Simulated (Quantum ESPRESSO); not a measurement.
# Wannier-interpolated electron–phonon scattering in Pd (Fm-3m), part 2 of 4

How strongly do phonons scatter the electrons of Pd (Fm-3m), and how dense must the meshes be?

Quantum ESPRESSO 7.5; DFT PBE, scalar-relativistic, plane waves, PseudoDojo 0.4.1 norm-conserving pseudopotentials.

So far. Step 2 (Relaxation): The volume ends at 15.23 Å³ an atom, +3.3 % from the start. Step 3 (Ground state): The Fermi level lies at 18.96 eV and the pressure is 0.066 GPa.

In doubt: a PseudoDojo file used here is known to give poor structures and forces, which bears on pressures, cells, forces and phonons.

## (4) Phonons on the coarse mesh (continued)

Frequencies at the irreducible wavevectors:

```tsv
q1	q2	q3	star	mode 1 (cm⁻¹)	mode 2 (cm⁻¹)	mode 3 (cm⁻¹)
0	0	0	1	2.2	2.2	2.2
0	0	0.25	8	66.1	66.1	153.7
0	0	-0.5	4	107.3	107.3	220
0	0.25	0.25	6	99.5	99.5	150.9
0	0.25	-0.5	24	126	137.3	201.1
0	0.25	-0.25	12	92.7	138.4	188.6
0	-0.5	-0.5	3	151.1	151.1	214
0.25	-0.5	-0.25	6	132.4	179.6	179.6
```

The lowest mode off the zone centre lies at 66.1 cm⁻¹ and the highest of all solved modes at 220 cm⁻¹, so the solved wavevectors are stable. The acoustic modes at the centre lie within 2.2 cm⁻¹ of zero before the sum rule is imposed.

## (5) Bands for the check

Bands on a path serve later as the test of the Wannier interpolation; inside the frozen window, points that lie on the coarse mesh match by construction, and those between them test it.

The input, bands.in:

```
&control
   calculation = 'bands'
   prefix = 'x'
   outdir = './tmp'
   pseudo_dir = './pseudo'
   verbosity = 'high'
/
&system
   ibrav = 0
   nat = 1
   ntyp = 1
   ecutwfc = 82.0
   occupations = 'smearing'
   smearing = 'mv'
   degauss = 0.02
   nbnd = 32
/
&electrons
   conv_thr = 1.0d-10
/
ATOMIC_SPECIES
 Pd    106.4200  Pd.upf
CELL_PARAMETERS angstrom
     0.000000000    1.967457500    1.967457500
     1.967457500    0.000000000    1.967457500
     1.967457500    1.967457500    0.000000000
ATOMIC_POSITIONS crystal
 Pd     0.000000000   0.000000000   0.000000000
K_POINTS crystal
45
 0.37500000 0.37500000 0.75000000 0.02222222
 0.35000000 0.35000000 0.70000000 0.02222222
 0.32500000 0.32500000 0.65000000 0.02222222
 0.30000000 0.30000000 0.60000000 0.02222222
[the list of k-points goes on]
```

Launch:

```console
OMP_NUM_THREADS=1 mpirun -n 8 pw.x -nk 8 -in bands.in > bands.out
```

What it wrote:

```text
[banner, memory and clock lines left out]
[...]
number of Kohn-Sham states=           32
```

Elapsed: 2.6 s, on 8 MPI ranks of Arm Neoverse V2, shared host; 20 s of CPU time.

## (6) States on the coarse mesh

Wannier functions need the states on a full uniform k mesh, and the couplings need it to be a multiple of the q mesh.

The input, nscf.in:

```
&control
   calculation = 'nscf'
   prefix = 'x'
   outdir = './tmp'
   pseudo_dir = './pseudo'
   verbosity = 'high'
/
&system
   ibrav = 0
   nat = 1
   ntyp = 1
   ecutwfc = 82.0
   occupations = 'smearing'
   smearing = 'mv'
   degauss = 0.02
   nbnd = 32
/
&electrons
   conv_thr = 1.0d-11
/
ATOMIC_SPECIES
 Pd    106.4200  Pd.upf
CELL_PARAMETERS angstrom
     0.000000000    1.967457500    1.967457500
     1.967457500    0.000000000    1.967457500
     1.967457500    1.967457500    0.000000000
ATOMIC_POSITIONS crystal
 Pd     0.000000000   0.000000000   0.000000000
K_POINTS crystal
512
 0.00000000 0.00000000 0.00000000 0.00195312
 0.00000000 0.00000000 0.12500000 0.00195312
 0.00000000 0.00000000 0.25000000 0.00195312
 0.00000000 0.00000000 0.37500000 0.00195312
[the list of k-points goes on]
```

Launch:

```console
OMP_NUM_THREADS=1 mpirun -n 8 pw.x -nk 8 -in nscf.in > nscf.out
```

What it wrote:

```text
[banner, memory and clock lines left out]
[...]
number of Kohn-Sham states=           32
     the Fermi energy is    19.0132 ev
```

Wall time 22 s (8 MPI ranks).

Numbers from this step:

```
Fermi energy : 19.01 eV
```

## (7) Wannier functions and couplings

Projections Pd s, p, d start 9 Wannier functions; states up to 2.5 eV over the Fermi level are frozen, and the projected functions are kept without the localisation step. Hamiltonian, force constants and couplings go to real space.

The input, epw1.in:

```
--
&inputepw
   prefix = 'x'
   outdir = './tmp'
   dvscf_dir = './save'
   elph = .true.
   etf_mem = 1
   nbndsub = 9
   bands_skipped = 'exclude_bands = 1-4'
   use_ws = .true.
   vme = 'wannier'
   asr_typ = 'crystal'
   nk1 = 8
   nk2 = 8
   nk3 = 8
   nq1 = 4
   nq2 = 4
   nq3 = 4
   amass(1) = 106.42
   epwwrite = .true.
   epwread = .false.
   wannierize = .true.
   num_iter = 0
   dis_win_max = 58.96
   dis_froz_max = 21.458
   proj(1) = 'Pd:s;p;d'
   wdata(1) = 'dis_num_iter = 600'
   wdata(2) = 'guiding_centres = .true.'
   wdata(3) = 'num_print_cycles = 50'
   wdata(4) = 'dis_mix_ratio = 0.7'
   band_plot = .true.
   filkf = 'path.dat'
   filqf = 'path.dat'
   fsthick = 100.0
   efermi_read = .true.
   fermi_energy = 18.9583
/
```

Launch:

```console
OMP_NUM_THREADS=1 mpirun -n 8 epw.x -nk 8 -in epw1.in > epw1.out
```

What it wrote:

```text
[the first part of the log is left out]
     Number of WS vectors for phonons       93
     Number of WS vectors for electron-phonon       93
     Maximum number of cores for efficient parallelization       93
     Inside velocity step 1
     Velocity matrix elements calculated
     Writing Hamiltonian, Dynamical matrix and EP vertex in Wann rep to file
     ===================================================================
     Memory usage:  VmHWM =       281Mb
                   VmPeak =       750Mb
     ===================================================================
     Using q-mesh file: path.dat
     WARNING: q-point weigths do not add up to 1 [loadqmesh_serial]
     Size of q point mesh for interpolation:         45
     Using k-mesh file: path.dat
     WARNING: k-point weigths do not add up to 1 [loadkmesh_para]
     Size of k point mesh for interpolation:         45
     Fermi energy coarse grid =  19.013234 eV
     ===================================================================
     Fermi energy is read from the input file: Ef =  18.958300 eV
     ===================================================================
     Skipping    4 occupied bands:
     The Fermi level will be determined with  10.00000 electrons
              ibndmin =     1  ebndmin =    12.055 eV
              ibndmax =     9  ebndmax =    48.072 eV
     Number of ep-matrix elements per pool :         1458 ~=   11.39 Kb (@ 8 bytes/ DP)
     We only need to compute       45 q-points
     ===================================================================
     Memory usage:  VmHWM =       281Mb
                   VmPeak =       750Mb
     ===================================================================
```

The job ended after 3.7 min (8 MPI ranks).

Numbers from this step:

```
r.m.s. error of the interpolated bands from 2 eV under to 1 eV over the Fermi level : 2.4 meV
largest error in that range                                                         : 12 meV
lowest interpolated frequency on the path                                           : 0 cm⁻¹
```

The electronic bands at the labelled points (eV, zero at the Fermi level; # counts the bands kept):

```tsv
point	#2	#3	#4	#5	#6	#7	#8	#9
K	-3.95	-1.87	-0.91	-0.16	6.96	7.96	10.55	15.70
0.47 of the way	-3.38	-2.61	-1.82	-1.68	0.62	14.15	14.91	20.49
Γ	-2.71	-2.71	-2.71	-1.17	-1.17	17.39	21.95	21.95
halfway	-2.73	-2.42	-2.42	-1.03	-1.03	14.29	18.32	23.24
L	-2.75	-2.75	-0.03	-0.03	1.08	7.06	16.70	20.93
halfway	-3.44	-2.32	-1.87	-0.16	4.76	7.16	15.47	15.69
W	-3.22	-3.22	-1.25	0.27	8.73	8.73	10.16	11.36
0.57 of the way	-4.56	-1.02	-0.45	0.27	5.01	10.34	12.06	12.24
X	-4.86	-0.06	0.26	0.26	3.35	10.43	13.10	13.10
```

The same for Wannier interpolation:

```tsv
point	#2	#3	#4	#5	#6	#7	#8	#9
K	-3.95	-1.87	-0.91	-0.16	7.54	8.33	12.26	16.02
Γ	-2.71	-2.71	-2.71	-1.17	-1.17	27.80	27.80	27.80
L	-2.75	-2.75	-0.03	-0.03	1.08	7.34	22.23	22.23
W	-3.22	-3.22	-1.25	0.27	9.35	9.35	10.19	15.32
X	-4.86	-0.06	0.27	0.27	3.64	11.56	13.22	13.22
```

The first set of electronic bands as a text plot (rows in eV, shown from -6.9 to 8.0 only):

```
    7.7 |*                               **         **   *
    7.1 |*                                 *********      *
    6.4 | *                                         *
    5.8 |                                         **       **
    5.2 |  *                                                 *
    4.6 |   *                                    *
    4.0 |                                       *             *
    3.3 |    **                                                **
    2.7 |                                      *
    2.1 |      *                             **
    1.5 |       *                           *
    0.9 |        *                       ***
    0.2 |         **                    *  ****      ************
   -0.4 |***        *                 ***** *  ******        ***
   -1.0 |** ****     ***************** *     **      *********
   -1.6 |* **************             *        ******      **
   -2.2 | *       *******      ********        ***        *
   -2.9 |  *******   ***************   *********  ****   *
   -3.5 | ** ********                           **********
   -4.1 |****   **                               ************
   -4.7 |*        **                  ***   *****          ******
   -5.4 |           **            ****   ***                   **
   -6.0 |             **        **
   -6.6 |               ********
         K                 Γ               L            W       X
```

Phonon branches along the path, in cm⁻¹:

```tsv
point	branch 1	branch 2	branch 3
K	134	167	192
0.47 of the way	72	112	175
Γ	0	0	0
halfway	66	66	154
L	107	107	220
halfway	116	142	203
W	132	180	180
0.57 of the way	144	157	206
X	151	151	214
```

The phonon branches as a text plot (rows in cm⁻¹):

```
    215 |                               ********               **
    206 |                              *        **           **
    197 |                                         **      ***
    188 |** *****                     *             **   *
    179 |  *     *                                    ***
    170 |***                        **               *   **
    160 |   *     **                                *      ***
    151 |    **                    *              **          ***
    142 |      *    *                            *         ***
    133 |*                        *             *     *****
    124 | **    *    *                         *  ****
    115 |   *    *                           *****
    105 |    **       **        **      *******
     96 |      *  **                   *
     87 |       *   *                 *
     78 |               *      *    **
     69 |        *   *             *
     60 |         **  **      *
     50 |           *    *        *
     41 |            *  *       **
     32 |             ** *   * *
     23 |               * *   *
     14 |                **  *
      5 |                 ***
         K                 Γ               L            W       X
```

Near the Fermi level the interpolated bands miss those of pw.x by 2 meV r.m.s. and 12 meV at most, each level matched to the nearest interpolated one; the r.m.s. value is under the 60 meV set for going on.

## (8) Coupling and Tc: fine k 20×20×20, q 10×10×10, width 0.15 eV, window 0.61 eV

The couplings are interpolated to a fine mesh near the Fermi level; their sum gives α²F and λ, and the linearised gap equation gives Tc.

The input, a2f-1.in:

```
--
&inputepw
   prefix = 'x'
   outdir = './tmp'
   dvscf_dir = './save'
   elph = .true.
   etf_mem = 1
   nbndsub = 9
   bands_skipped = 'exclude_bands = 1-4'
   use_ws = .true.
   vme = 'wannier'
   asr_typ = 'crystal'
   nk1 = 8
   nk2 = 8
   nk3 = 8
   nq1 = 4
   nq2 = 4
   nq3 = 4
   amass(1) = 106.42
   epwwrite = .false.
   epwread = .true.
   wannierize = .false.
   nkf1 = 20
   nkf2 = 20
   nkf3 = 20
   nqf1 = 10
   nqf2 = 10
   nqf3 = 10
   mp_mesh_k = .true.
   ephwrite = .true.
   eliashberg = .true.
   liso = .true.
   limag = .true.
   tc_linear = .true.
   tc_linear_solver = 'lapack'
   fsthick = 0.61
   degaussw = 0.15
   degaussq = 0.5
   nqstep = 500
   muc = 0.13
   wscut = 0.3
   nsiter = 500
   nstemp = 7
   temps = 0.5 1.0 2.0 4.0 8.0 16.0 32.0
/
```

Launch:

```console
OMP_NUM_THREADS=1 mpirun -n 8 epw.x -nk 8 -in a2f-1.in > a2f-1.out
```

What it wrote:

```text
[the first part of the log is left out]
            Electron smearing (eV) =    0.150000000000000D+00
                 Fermi window (eV) =    0.610000000000000D+00
     Finish writing .ephmat files
     ===================================================================
     Memory usage:  VmHWM =        47Mb
                   VmPeak =       524Mb
     ===================================================================
     Finish writing dos file x.dos
     Finish writing phdos files x.phdos and x.phdos_proj
     ===================================================================
     Solve isotropic Eliashberg equations
     ===================================================================
     Finish reading freq file
                  Fermi level (eV) =     1.8939777577E+01
     DOS(states/spin/eV/Unit Cell) =     1.4722396014E+00
            Electron smearing (eV) =     1.5000000000E-01
                 Fermi window (eV) =     6.1000000000E-01
     Nr irreducible k-points within the Fermi shell =       192 out of       256
           4 bands within the Fermi window
     Finish reading egnv file
     Max nr of q-points =       831
     Finish reading ikmap files
     Start reading .ephmat files
     Finish reading .ephmat files
     a2f file is not found to estimate initial gap: calculating a2f files
     Finish reading a2f file
     Electron-phonon coupling strength =    0.4235906
     Estimated Tc using McMillan expression =   0.4127 K for muc =   0.1300
     Estimated Tc using Allen-Dynes modified McMillan expression =   0.4189 K
     Estimated Tc using SISSO machine learning model =   0.4364 K
     Estimated w_log =  12.8367 meV
     Estimated BCS superconducting gap using McMillan Tc =   0.0626 meV
     WARNING WARNING WARNING
     The code may crash since tempsmin =    0.500 K is larger than McMillan Tc =     0.413 K
     Start: Solving (isotropic) linearized Eliashberg equation with solver = lapack
     For the first Temp.    0.50  K
       Total number of frequency points nsiw(     1) =   1108
       Cutoff frequency wscut =     0.3001
     Superconducting transition temp. Tc is the one which has Max. eigenvalue close to 1
      -----------------------------------------------------------------
             Temp.       Max.         nsiw     wscut    Nr. of iters
             (K)       eigenvalue    (itemp)   (eV)      to Converge
      -----------------------------------------------------------------
             0.50      1.1621085     1108      0.3001        1
             1.00      0.9652005      554      0.3002        1
             2.00      0.7706532      277      0.3005        1
             4.00      0.5798272      139      0.3021        1
             8.00      0.3944882       69      0.3010        1
            16.00      0.2237090       35      0.3075        1
            32.00      0.0881474       17      0.3032        1
      -----------------------------------------------------------------
     Finish: Solving (isotropic) linearized Eliashberg equation
```

Wall time 82 s (8 MPI ranks).

This step gave:

- coupling constant λ: 0.4236
- log mean phonon energy ħω_log: 12.84 meV
- density of states at the Fermi level: 1.472 states/eV a spin and cell
- Fermi level on the fine mesh: 18.94 eV

A2F against phonon energy; read off at these points:

```tsv
phonon energy (meV)	a2F
0.1	0
0.8	0
1.7	0
2.5	0.0055
3.2	0.0202
4.1	0.0138
4.9	0.0103
5.6	0.0052
6.5	0.101
7.3	0.044
8.2	0.073
8.9	0.0799
9.7	0.0661
10.4	0.171
10.6	0.145
11.3	0.0963
12.1	0.154
13.0	0.193
13.7	0.34
14.0	0.385
14.5	0.276
15.4	0.283
15.7	0.304
16.1	0.268
16.9	0.221
17.8	0.142
18.5	0.156
19.3	0.153
19.7	0.186
20.2	0.131
20.9	0.0396
21.7	0.0764
22.6	0.0858
23.3	0.127
23.8	0.186
24.3	0.175
25.0	0.121
25.7	0.061
26.7	0.0144
27.4	0.0018
28.1	0
29.1	0
29.8	0
```

λ = 0.424 and ħω_log = 12.8 meV. The eigenvalue passes 1 near 0.89 K.

(Part 2 of 4 ends here.)

[The logs of pw.x and epw.x are selected lines.]

[Logs are printed without paths, hosts, clocks, repeated set-up lines and the standing remarks that a program may print on its own settings, such as how far it seeks lower states.]

[Hosts, paths, dates, database ids (printed as entryN), source tags and the programs' standing remarks are cut or masked in the printed files.]
